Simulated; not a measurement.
# ZnS (F-43m): Cl_S, q = −1, part 2 of 2

Aim: the structure, spin and electronic states of Cl_S in ZnS (F-43m) with charge −1. The model is a cell of 54 host atoms with 1 S taken out and 1 Cl put in.

Plane-wave PAW DFT, r2SCAN; relaxation and single points of a defect supercell at fixed charge in a uniform background.

So far: The structure; Relaxation, r2SCAN.

### 3. Single point on the relaxed structure

Level of this step: plane-wave PAW DFT, r2SCAN; single point of a charged defect supercell on the structure relaxed with r2SCAN; PAW set soft_1.

The relaxed structure is kept and the sampling changed to a 2×2×2 shifted mesh. This run also reports how far each state near the gap is spread, and the spin density at the nuclei.

The sampling is now a 2×2×2 shifted mesh.

qm1_M2.point/input.yaml

```yaml
crystal:
  checkpoint: "../qm1_M2.relax.run"
  host: checkpoint
total_charge: -1
basis:
  ecutwfc: 500
  xc_grid: 2
hamiltonian:
  xc: r2scan
  pseudopotentials: { kind: paw, paw: { folder: soft_1 } }
kpoints:
  mp_grid: { grid: [2, 2, 2], shift: [0.5, 0.5, 0.5] }
magnetization:
  spin_polarized: true
  initial_magnetization: 2
  spin_locking: { lock_magnetization: hard }
scf:
  occupations: { method: fermi_dirac, width: 0.01 }
  max_iter: 100
output:
  forces: true
  eigenvalues: true
  charged_corrections:
    epsilon: 6.09
    static_epsilon: 9.21
    defect_position: [0.25, 0.583333, 0.583333]
  eigenstates: { localisation: true }
  populations: true
  efg: {}
  band_densities: [{ bands: [v1, v1] }, { bands: [c1, c1] }]
  write_density: true
  write_potential: true
  volumetric_format: npy
checkpoint:
  read: "../qm1_M2.relax.run"
  write: "../qm1_M2.point.run"
  compress: false
  write_wavefunctions: false
  write_every: 100000
```

Launch:

```console
dft run input.yaml --threads 4 --pin off --max-ram 15073MiB --backend cpu --events-out ev --progress --plain --runs-dir out
```

Numbers of over 12 decimals in the logs are rounded to 6 here.

Output:

```text
[...]
crystal.checkpoint: the structure is that of <dir>, a `relax` run, at its step 6: its result, under r2scan at a charge of -1 e; 54 atoms read, 0 with a starting moment; crystal.structure_sha256 for this input is
[...]
Crystal: 54 atoms, lattice volume = 1057.178 Å³
Basis set: ecut = 500 eV, 26813 PW (Γ), exchange–correlation on 180×180×180 points (8 copies of the dense FFT grid, shifted against one another)
Bands: 299, of which v1, the nominal top of the filled ones, is band 244 counted from 1 (243 counted from 0)
Symmetry: 1 space group operations
[...]
k-points: 4 of 8 (time reversal used)
[...]
Stability of the state it starts from, as read at its close in the collinear treatment: not read, because the mixer in use, unlike msr1, does not test its closes by its own steps (another_mixer); its run was given moments
Starting moments: Σ|m| = 2 μB on 54 of 54 sites; this step starts from the density that it was given
[...]
SCF iter  12: F=-114469.257201 eV  HF=-114469.257201 eV  |F-HF|=1.06e-8  |Δ(HF+E_count)|=   8.41e-9  Δρ=9.78e-7 (↑8.96e-7 ↓9.78e-7)  dr2=2.80e-8  dr2_τ=1.10e-10  dr2_m=1.09e-10  M=2.000 μB ∫|m|=2.023 μB  ethr=1.06e-11  ⟨swp⟩=8.0  Hψ=14373  notcnv=0
SCF 1 converged in 12 iterations: F = -114469.257201 eV  dr2 = 2.80e-8
[...]
this state was not tested for a lower state beside it, because the mixer in use, unlike msr1, does not test its closes by its own steps (another_mixer; see scf.mixing.algorithm and scf.lower_state_search)
SCF converged after 12 iterations
Magnetization: 2.0000 μB (245.0000 up, 243.0000 down)
Absolute magnetization: 2.0456 μB (∫|ρ↑−ρ↓|, with the PAW one-centre terms)
[...]
Per-site moments (μB) at R_I (Å): [(0.00741162, 0.960191), (0.013799, 0.959195), (0.00647362, 0.956576), [... 51 left out ...]
Free energy (F): -114469.257201 eV
[...]
Internal energy: -114469.255463 eV  (E = F + TS)
E sigma→0 (E₀):  -114469.256332 eV
Entropy (-TS):   -0.001738 eV (-0.032 meV/atom)
Fermi energy:    9.033976 (↑ 9.443723, ↓ 7.072616) eV
[...]
--- Forces (eV/Å), atoms counted from 1 ---
  atom   1  Zn     0.01908846     0.04531603     0.04578793
  atom   2  S     -0.03367870    -0.00911531    -0.00547709
  [... 1 atom left out ...]
  atom   4  S      0.00553744    -0.01433263     0.00529965
  [... 1 atom left out ...]
  atom   6  S      0.04852674    -0.02093013     0.01419618
  [... 3 atoms left out ...]
  atom  10  Cl    -0.04861906    -0.04969456    -0.05810151
  [... 6 atoms left out ...]
  atom  17  Zn     0.00413003    -0.04448826    -0.04427077
  [... 4 atoms left out ...]
  atom  22  S      0.01562713    -0.02439537     0.05035531
  [... 6 atoms left out ...]
  atom  29  Zn    -0.04509158     0.00362015    -0.04376686
  [... 3 atoms left out ...]
  atom  33  Zn    -0.04569004    -0.04691545     0.00577747
  [... 1 atom left out ...]
  atom  35  Zn    -0.00563156    -0.00810508    -0.00591547
  [... 10 atoms left out ...]
  atom  46  S     -0.01723610     0.00343457     0.00641322
  [... 1 atom left out ...]
  atom  48  S     -0.01989591     0.04994509     0.01610037
  [... 6 atoms left out ...]
  max |Σ_I F_I| component: 1.01e-3 eV/Å
--- PAW observables at the nuclei: V_zz in 10²¹ V/m², potentials from the cell's mean, atoms counted from 1 ---
  [... 6 lines on atoms farther from the defect left out ...]
  atom   4  S  V_zz =    +0.880650   η = 0.1752   by run symmetry: allowed
            electrostatic potential = -1632.740348 V   contact ρ = 19866.702941 e/Å³   contact ρ_s (e/Å³): all electrons +1.382642, valence +1.355254
  [... 2 lines on atoms farther from the defect left out ...]
  atom   6  S  V_zz =    +0.544605   η = 0.1835   by run symmetry: allowed
[...]
atom  10  Cl V_zz =    +0.216338   η = 0.4850   by run symmetry: allowed
[...]
atom  17  Zn V_zz =    +6.736385   η = 0.0472   by run symmetry: allowed
[...]
atom  22  S  V_zz =    +0.537980   η = 0.1848   by run symmetry: allowed
[...]
atom  29  Zn V_zz =    +6.744993   η = 0.0470   by run symmetry: allowed
[...]
atom  33  Zn V_zz =    +6.738779   η = 0.0493   by run symmetry: allowed
[...]
atom  35  Zn V_zz =    +7.946085   η = 0.0018   by run symmetry: allowed
[...]
atom  46  S  V_zz =    +0.875456   η = 0.1805   by run symmetry: allowed
[...]
atom  48  S  V_zz =    +0.541038   η = 0.1898   by run symmetry: allowed
[...]
--- Charged-cell corrections in eV (Makov–Payne, q = -1.000 e, ε = 6.090 of the electrons, 9.210 with the ions) ---
[...]
E_corr1          = +0.335193  (monopole, q²α_M/2εL)
  F Makov-Payne    = n/a  (the rows are of the electrons' constant alone; dft place-levels tells what screens the charge)
[...]
--- Band table (eV; the first three rows and the last of 8) ---
[...]
[... further k-points left out ...]
--- Löwdin populations: 54 sites ---
  site symbol       q [e]    m [muB]
     0     Zn     10.6904     0.0163
     1      S      7.1402     0.0111
  [... 1 atom left out ...]
     3      S      7.1379     0.0190
  [... 1 atom left out ...]
     5      S      7.1356     0.0189
  [... 3 atoms left out ...]
     9     Cl      7.6321     0.0121
  [... 6 atoms left out ...]
    16     Zn     10.7484     0.0863
  [... 4 atoms left out ...]
    21      S      7.1356     0.0189
  [... 6 atoms left out ...]
    28     Zn     10.7479     0.0857
  [... 3 atoms left out ...]
    32     Zn     10.7458     0.0835
  [... 1 atom left out ...]
    34     Zn     10.7279     0.0620
  [... 10 atoms left out ...]
    45      S      7.1379     0.0190
  [... 1 atom left out ...]
    47      S      7.1356     0.0189
  [... 6 atoms left out ...]
  spilling = 0.012052 (of n_electrons = 488.000000)
--- Band densities, each state counted as filled ---
  window                                       electrons  max residual (eV)  cut levels
  bands: [v1, v1]                    1.000000 + 1.000000             1.4e-4           0
  bands: [c1, c1]                    1.000000 + 1.000000             1.5e-4           0
```

Run time: 8.7 min. Hardware: 4 threads of Arm Neoverse V1, shared host; peak memory 8.2 GiB.

In the SCF lines HF is the Harris–Foulkes energy and dr2 the Hartree energy of the density residual, in eV; the loop may stop once dr2 is under the threshold and the program's other checks hold. Hψ counts applications of the Hamiltonian.

Under r2SCAN at a 2×2×2 shifted mesh the largest force component on this structure is 0.10 eV/Å.

States next to the filling edge at the first k-point, on the run's own zero (eigenstates.tsv). The participation number counts the atoms that a state is spread over, of 54; bands count from 0.

| spin | band | energy (eV) | occupation | participation | largest share on | share |
| --- | --- | --- | --- | --- | --- | --- |
| down | 237 | 4.877 | 1.00 | 38.0 | S6 | 0.04 |
| down | 238 | 4.994 | 1.00 | 41.5 | S36 | 0.04 |
| down | 239 | 5.070 | 1.00 | 40.8 | S36 | 0.04 |
| down | 240 | 5.071 | 1.00 | 40.8 | S36 | 0.04 |
| down | 241 | 5.479 | 1.00 | 39.0 | S20 | 0.04 |
| down | 242 | 5.479 | 1.00 | 39.0 | S42 | 0.04 |
| down | 243 | 8.659 | 0.00 | 50.6 | Zn17 | 0.03 |
| down | 244 | 9.353 | 0.00 | 39.5 | Cl10 | 0.05 |
| down | 245 | 9.551 | 0.00 | 43.1 | Zn35 | 0.04 |
| down | 246 | 9.659 | 0.00 | 38.9 | Zn45 | 0.05 |
| down | 247 | 9.800 | 0.00 | 44.4 | Zn35 | 0.07 |
| up | 239 | 5.047 | 1.00 | 40.9 | S36 | 0.04 |
| up | 240 | 5.047 | 1.00 | 40.9 | S36 | 0.04 |
| up | 241 | 5.458 | 1.00 | 38.9 | S42 | 0.04 |
| up | 242 | 5.458 | 1.00 | 38.9 | S20 | 0.04 |
| up | 243 | 8.535 | 1.00 | 45.9 | Zn17 | 0.04 |
| up | 244 | 9.203 | 1.00 | 36.0 | Cl10 | 0.06 |
| up | 245 | 9.467 | 0.09 | 40.8 | Zn35 | 0.05 |
| up | 246 | 9.579 | 0.00 | 37.7 | Zn45 | 0.05 |
| up | 247 | 9.725 | 0.00 | 44.2 | Zn35 | 0.07 |
| up | 248 | 9.759 | 0.00 | 48.4 | Zn33 | 0.03 |
| up | 249 | 9.759 | 0.00 | 48.2 | Zn17 | 0.04 |

Valence electrons by atom (Löwdin), nearest atoms first, with the excess over far atoms of the same element, which can also hold differences between inequivalent host sites (the log counts sites from 0):

| atom | distance from the centre (Å) | electrons | excess |
| --- | --- | --- | --- |
| Cl10 | 0.09 | 7.632 | - |
| Zn29 | 2.48 | 10.748 | 0.055 |
| Zn17 | 2.48 | 10.748 | 0.056 |
| Zn33 | 2.48 | 10.746 | 0.053 |
| Zn35 | 2.60 | 10.728 | 0.035 |
| S6 | 3.81 | 7.136 | -0.006 |
| S22 | 3.81 | 7.136 | -0.006 |
| S48 | 3.82 | 7.136 | -0.006 |

The atoms' spheres hold 0.74 of the 2 μB, none over 0.04 μB.

Contact couplings A = (2/3) μ0 ge μB gN μN ρs / (2S h), for each element's most abundant magnetic isotope:

| atom | isotope | distance from the centre (Å) | contact spin density (e/Å³) | A (MHz) |
| --- | --- | --- | --- | --- |
| Cl10 | 35Cl | 0.09 | 5.35 | 173.7 |
| Zn17 | 67Zn | 2.48 | 4.39 | 91.1 |
| Zn29 | 67Zn | 2.48 | 4.36 | 90.6 |
| Zn33 | 67Zn | 2.48 | 4.24 | 88.1 |
| Zn35 | 67Zn | 2.60 | 3.17 | 65.9 |
| S28 | 33S | 3.84 | 1.44 | 36.7 |
| S16 | 33S | 3.84 | 1.44 | 36.7 |
| S12 | 33S | 3.84 | 1.44 | 36.7 |
| S46 | 33S | 3.82 | 1.39 | 35.3 |
| S4 | 33S | 3.82 | 1.38 | 35.2 |

Spin density in the ac plane at fractional y = 0.583, through the centre, with atoms of S and Cl within 0.45 Å of it.

Ten even steps from '_' (0.00 × 1e-2 e/Å³) to '@' (2.76 × 1e-2 e/Å³), each cell a mean:
```
____..________..::..____..________....________..______....______
____________......::..__________..::......____________..::......
____________..::::--::____________..::....____________..----::::
________________......________________....______________..::....
__....__________________________________________________________
::--::::..____....::........__________________________________..
==++++--..______..::----::..______________......______________::
==****==..________..::==--::______..______........______..____..
::==++--____==**--____::--::..__..----..____......____..----..__
__..--::____**@@++==..__..::..__..::::..::............::::..::..
____......__::@@@@##--____....____::::......______......::....::
______________..----..________________..____________________....
________________________....____________________________________
______________..::--====--::..______________..__________________
......__________::==++**++==::____________......________________
......____________..--====--::____________......________________
____________..::..____..::..____..::::..______..______......____
____________......::..__________..--....______________........__
____________..::::::::__________..----....______________::......
______________..::....______________........______________......
______________....________________________......________________
______________........____________________..::::....____________
......__________..........________________..::::::....________..
......__________............______________..............________
```
Columns run along a (11.4 Å), rows up along c (11.4 Å). Atoms in or near the plane, at fractional coordinates: S at (0.25, 0.25), Cl at (0.25, 0.59), S at (0.25, 0.92), S at (0.58, 0.25), S at (0.59, 0.58), S at (0.58, 0.92), S at (0.92, 0.25), S at (0.92, 0.58), S at (0.92, 0.92).

Valence density in the ac plane at fractional y = 0.583, through the centre, with atoms of S and Cl within 0.45 Å of it. It is the smooth field of the valence electrons, not physical close to the nuclei.

Ten even steps from '_' (0.0 e/Å³) to '@' (1.6 e/Å³), each cell a mean:
```
::::....::++******++::........--********==::......::==******++--
::..____..==**----**++::..__..::++**::==**--..____..--**++::++++
--..______..==++==++**::..______::++++==**++::______..--++==++**
--..________..--++**++::..________..==****==::________..::++****
::..____________..::::::..__________..::--::..____________..::--
....______________........______________..::..______________..::
--::..______________..::::....__________..----::..__________..::
::::......::====--......::::..::------::..::----....::----::::::
..........==@@@@@@**::........--++******==::......::==******++--
::..____..--@@%%++@@**::______::++**--==**==..____..--**++::++++
--..______..==%%%%@@@@--..______::++++==**++::______..--++====**
--..________..--**%%**--..________..==****==::________..::++****
::..____________..::::..____________..::--::..____________..::--
....________________....________________..::..______________....
--::..____________....::..____________....----....__________..::
----::..::::----::..::----::..::------::..::----....::----::::::
::::::..::++******==::::::::::--++******--::::::..::==******++--
::..____..==**----**==::..__..::++**--==**--..____..--**++::++++
--..______..==++==++**::..______::++++==**++::______..--++==++**
--..________..--++**++::..________::==****==::________..::++****
::..____________..::::..____________..::--::..____________..::--
::..______________..::....______________..::..______________....
--::..______..____..::--::..__________....----::..__________..::
----::..::::----::::::----::..::------::..::----::..::----::::::
```
Columns run along a (11.4 Å), rows up along c (11.4 Å). Atoms in or near the plane, at fractional coordinates: S at (0.25, 0.25), Cl at (0.25, 0.59), S at (0.25, 0.92), S at (0.58, 0.25), S at (0.59, 0.58), S at (0.58, 0.92), S at (0.92, 0.25), S at (0.92, 0.58), S at (0.92, 0.92).

Electrostatic potential energy in the ac plane at fractional y = 0.583, through the centre, with atoms of S and Cl within 0.45 Å of it. With pseudopotentials it is smooth inside the atoms' cores, unlike the true potential.

Ten even steps from '0' (-36 eV) to '9' (11 eV), each cell a mean:
```
87788610268878884113787788730158
89999711115899985011279999820104
79999951003899998410058999972001
79999997435899999864368999998534
89999999988899999998889999999988
89999999998889999999888999999988
57899999998668999999855799999986
66789877898767888778864579877887
88899721258988885113787788731258
89999720004899995011179999820104
79999962002799998410048999972101
79999998545899999863368999997533
89999999988999999998889999999988
88999999998899999999888999999998
56899999987678999999755799999986
54689877887557888778864589877887
87788611268767884114787788731258
89999611116899985011279999820104
79999851003899998300058999962001
79999997435899999863368999998534
89999999988999999998889999999988
88999999988899999999888999999998
56899999986568999999755789999987
54689877887547888788864579877888
```
Columns run along a (11.4 Å; values clipped at the 3rd and 97th percentile), rows up along c (11.4 Å). Atoms in or near the plane, at fractional coordinates: S at (0.25, 0.25), Cl at (0.25, 0.59), S at (0.25, 0.92), S at (0.58, 0.25), S at (0.59, 0.58), S at (0.58, 0.92), S at (0.92, 0.25), S at (0.92, 0.58), S at (0.92, 0.92).

From the caveats of place-levels on the r2SCAN run of this state at a 2×2×2 shifted mesh, each cut to its opening words:

- charge −1 (2 μB): it parts from the run at its places by a charge that spreads by about 3.1 Å along one vector (1.6 Å or more is wide), by its potential at epsilon 6.09, taken [...]
- charge −1 (2 μB): its displacements don't fall off away from the defect: farther atoms stand 0.016 Å off the host's places
- charge −1 (2 μB): its moments are held at its close (magnetization.spin_locking), by a field of 0.392 eV a Bohr magneton, and its energy and levels are of the state that this [...]
- charge −1 (2 μB): flagged: stability check not made

### 4. Results

```
charge                                                                 : −1
total moment                                                           : 2.00 μB, locked in the input
energy over the lowest state of this charge, uncorrected               : 0.23 eV
energy gained in the first finished relaxation of this state as set up : 0.94 eV, from the randomly displaced start
largest displacement from the ideal sites                              : 0.27 Å
neighbours of Cl10                                                     : Zn 2.51, Zn 2.51, Zn 2.51, Zn 2.51, S 3.77, S 3.77, S 3.77, S 3.81, S 3.81, S 3.82, S 3.82, S 3.82, S 3.82 Å
move of Cl10 off its site                                              : 0.09 Å
states at the filling edge                                             : filled in part
```

At charge −1 the cell relaxes by 0.94 eV from its start (a figure that depends in part on that start) in its first finished relaxation; after the last one (r2SCAN) atoms stand up to 0.27 Å from the ideal sites. place-levels (r2SCAN) holds charge −1 at 0 μB (lowest) and 2 μB (0.22 eV over the lowest), and puts (0/−1) at 2.70 eV (with band filling) (no change of the lowest state) above the valence top, with a gap of 2.70 eV. Another run of this charge, with another spin or start, lies 0.23 eV lower under r2SCAN at a 2×2×2 shifted mesh, so this is not the ground state. The energy fell by 0.944 eV from the randomly displaced start; against the sites as typed, Zn35 ends farthest off, by 0.27 Å, once the mean shift is taken out. Under r2SCAN at a 2×2×2 shifted mesh, some levels at the filling edge are filled in part, under a smearing of 0.01 eV. Under r2SCAN the spin or a carrier reads as spread out; as far as it is, those hyperfine couplings shrink as the cell grows and aren't those of a centre alone. Keep in mind: r2SCAN makes the gap too small and tends to spread out bound carriers.

[Logs are printed without paths, hosts, clocks, repeated set-up lines and the standing remarks that a program may print on its own settings, such as how far it seeks lower states.]

[Hosts, paths, dates, database ids (printed as entryN), source tags and the programs' standing remarks are cut or masked in the printed files.]

[A defect's name tells the site on which it was built; relaxed atoms can leave that site.]

[For some hosts the program warned that the k-mesh of the response run may be too coarse for force constants and the static dielectric constant; such warnings are not shown here.]
